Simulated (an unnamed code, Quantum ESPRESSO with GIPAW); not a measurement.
# Solid-state NMR of K2LiAlF6 by GIPAW, part 2 of 2

The task is to compute the NMR parameters of K2LiAlF6 site by site.

Quantum ESPRESSO with GIPAW; PBEsol.

So far. Step 2 (Ground state): It converged in 11 cycles to an estimated accuracy of 9e-13 Ry, on 4 irreducible k-points.

### Step 3. Magnetic response (continued)

Level of this step: DFT, PBEsol, plane-wave PAW (pslibrary 1.0.0 recipes), scalar-relativistic, GIPAW shieldings (Quantum ESPRESSO with GIPAW).

The f-sum rule is met to 0.022 of 60.5 (0.04 %). Converged shieldings require that this miss be small, but a small miss does not prove them.

From the symmetric part of each tensor, with principal values σ11 ≤ σ22 ≤ σ33: σ_iso is their mean, the span is σ33 − σ11 and the skew 3(σ_iso − σ22)/span. (gipaw.x prints an anisotropy in another convention.)

```csv
site,atom no.,atoms in cell,σ_iso (ppm),span (ppm),skew
K,1,2,1173.1,0.0,-
Al,3,1,538.9,0.0,-
F,4,6,304.7,14.1,1.00
Li,10,1,80.96,0.00,-
```

The macroscopic shape term is switched off. For a spherical sample the valence susceptibility of this run would add about 9 ppm to every site, a rough estimate, since the susceptibility converges slowly and lacks part of the PAW terms. Differences within the crystal don't depend on it, but shieldings of different compounds can't be compared to better than a few ppm without it.

K, Al and Li sit on cubic site symmetry, where the tensor must be isotropic. An axis of order three or more runs through F, so two principal values coincide and the skew is ±1. In this run the largest span is that of F (site symmetry 4mm), with principal values 300.0, 300.0 and 314.1 ppm.

How the isotropic values are made up (ppm). The core part is that of the free atom's core; bare is the current of the smooth valence states; the last two are what the PAW spheres add to the diamagnetic and the paramagnetic current:

```csv
site,core,bare,"reconstruction, dia","reconstruction, para"
K,1192.4,117.7,-3.5,-133.5
Al,765.9,-18.6,2.1,-210.5
F,305.8,91.7,43.3,-136.1
Li,0.0,11.3,70.9,-1.3
```

The quadrupolar nuclei (7Li, 27Al and 39K) sit on sites where the field gradient vanishes by symmetry, so they have no quadrupolar coupling.

### Step 4. NMR parameters by site

A shielding is counted from the bare nucleus and a shift from a reference compound, with the opposite sign. A fitted line does better than one reference, as its slope takes up part of the functional's error. For ¹H and ⁷Li, with little paramagnetic shielding, slope and scatter come mostly from geometry, vibration and the shape term.

Reference lines, from the same functional and files: 19F: δ = (90.6 − σ) / 1.258, zero at CFCl3, fitted to 14 measured values, from BaF2, BaLiF3, CdF2, InF3, K3YF6, KF, LiF, MgF2 and NaF and others, with a scatter of 7.1 ppm r.m.s. (CaF2, LaF3 and ScF3 fall off this line, as semilocal functionals put their cations' empty d or f shells too low, and are left out), on σ without the shape term; 7Li: δ = (87.45 − σ), zero at aqueous Li+, fitted to 8 measured values, from Li2CO3, Li2O, Li2S, Li2Si2O5, LiBr, LiCl, LiF and LiPF6, with a scatter of 0.96 ppm r.m.s., with σ taken with the shape term of a sphere (9.1 ppm here). Kinds of site that fitted badly were split off after the misses were seen, so the scatter is that of the points kept.

Covalently bonded atoms count as neighbours within 1.18 times the sum of their radii. Otherwise a cation's neighbours lie within 1.2 times its shortest bond (1.3 for large cations, each anion's radius taken off where they differ), and an anion's are the cations that count it.

```csv
site,atom no.,atoms in cell,surroundings,bonds (Å),δ_iso (ppm)
K,1,2,KF12,2.776,-
Al,3,1,AlF6,1.829,-
F,4,6,bound to AlLiK4,1.83 to 2.78,-170.3
Li,10,1,LiF6,2.092,-2.62
```

Simulated spectrum, 19F MAS at 60 kHz, 7.05 T (282.5 MHz), lines broadened by 2 ppm; rigid lattice, with dipolar and J couplings left out: a single narrow line at -170.3 ppm.

Simulated spectrum, 7Li fast MAS, 20 T (331.0 MHz), lines broadened by 0.5 ppm; rigid lattice, with dipolar and J couplings and satellite transitions left out: a single narrow line at -2.62 ppm.

### Step 5. Other settings and structures

Each row names what was changed: another mesh tests the sampling of the zone; another cutoff tests the basis.

Changes of σ_iso (ppm) against the run above (PBEsol, cutoffs 55 and 330 Ry, mesh 3×3×3).

```csv
run,f-sum miss,K,Al,F,Li
mesh 4×4×4,0.017,+0.3,+0.0,+0.4,+0.00
cutoffs 70 and 420 Ry,0.0072,+0.8,+0.1,-0.2,-0.01
```

The largest move is +0.8 ppm, on K, from cutoffs 70 and 420 Ry.

### Step 6. A run with a fault

For contrast, the same job on a spoilt input.

File nmr.in:

```
&inputgipaw
  job = 'cs'
  prefix = 'x'
  tmp_dir = './tmp/'
  restart_mode = 'from_scratch'
  verbosity = 'low'
  q_gipaw = 0.01
  spline_ps = .true.
  conv_threshold = 1.0d-11
  use_nmr_macroscopic_shape = .false.
  pawproj(1) = .true.
  pawproj(2) = .true.
  pawproj(3) = .true.
  pawproj(4) = .true.
/
```

Command:

```
$ mpirun -np 4 gipaw.x -in nmr.in > nmr.out
```

The program printed:

```text
[banner, memory and clock lines left out]
[a note of our patched build left out]

     Parallelizing q-star over 1 images

     IMPORTANT: XC functional enforced from input :
     Exchange-correlation= PBESOL
                           (   1   4  10   8   0   0   0)
     Any further DFT definition will be discarded
     Please, verify this is what you really want

     Check: negative core charge=   -0.000003
[...]
projs nearly linearly dependent: l=0  n1,n2= 1, 2  s=  0.99583929
[...]
alpha_pv=     81.6853 eV

     spline_ps is .false., expect some extrapolation errors

     q-space interpolation up to    66.00 Rydberg

     GIPAW job: cs

     Error in routine gipaw_main:
     wrong or undefined job in input

     stopping ...
```

The program stopped with an error: Error in routine gipaw_main: wrong or undefined job in input. The fault: an unknown job. 

### Step 7. Summary of results

| Quantity | Value |
| --- | --- |
| 19F shift | -170.3 ppm |
| 7Li shift | -2.62 ppm |
| 27Al shielding without shape term | 538.9 ppm |
| 39K shielding without shape term | 1173.1 ppm |

**Reading.** 19F has one site (bound to AlLiK4), with isotropic shift -170.3 ppm. 7Li has one site (LiF6), with isotropic shift -2.62 ppm. Going to mesh 4×4×4 changes no isotropic shielding by more than 0.38 ppm, so the main run is converged in that respect. Going to cutoffs 70 and 420 Ry changes no isotropic shielding by more than 0.84 ppm, so the main run is converged in that respect. This build of gipaw.x prints that it is not audited and that its numbers are no references by themselves. It also reports spline_ps as false although the input sets it; why was not traced. The field gradients use PAW files made for PBE.

[Banner, clock, file and message-heading lines were taken out of the pw.x and gipaw.x logs.]

[Logs are printed without paths, hosts, clocks, repeated set-up lines and the standing remarks that a program may print on its own settings, such as how far it seeks lower states.]

[Hosts, paths, dates, database ids (printed as entryN), source tags and the programs' standing remarks are cut or masked in the printed files.]

[Where no reference line passes its bar on scatter, no shift is given, so a measured shift of this compound may stand uncompared.]

[This study's Quantum ESPRESSO runs used a patched development version (8.0dev).]
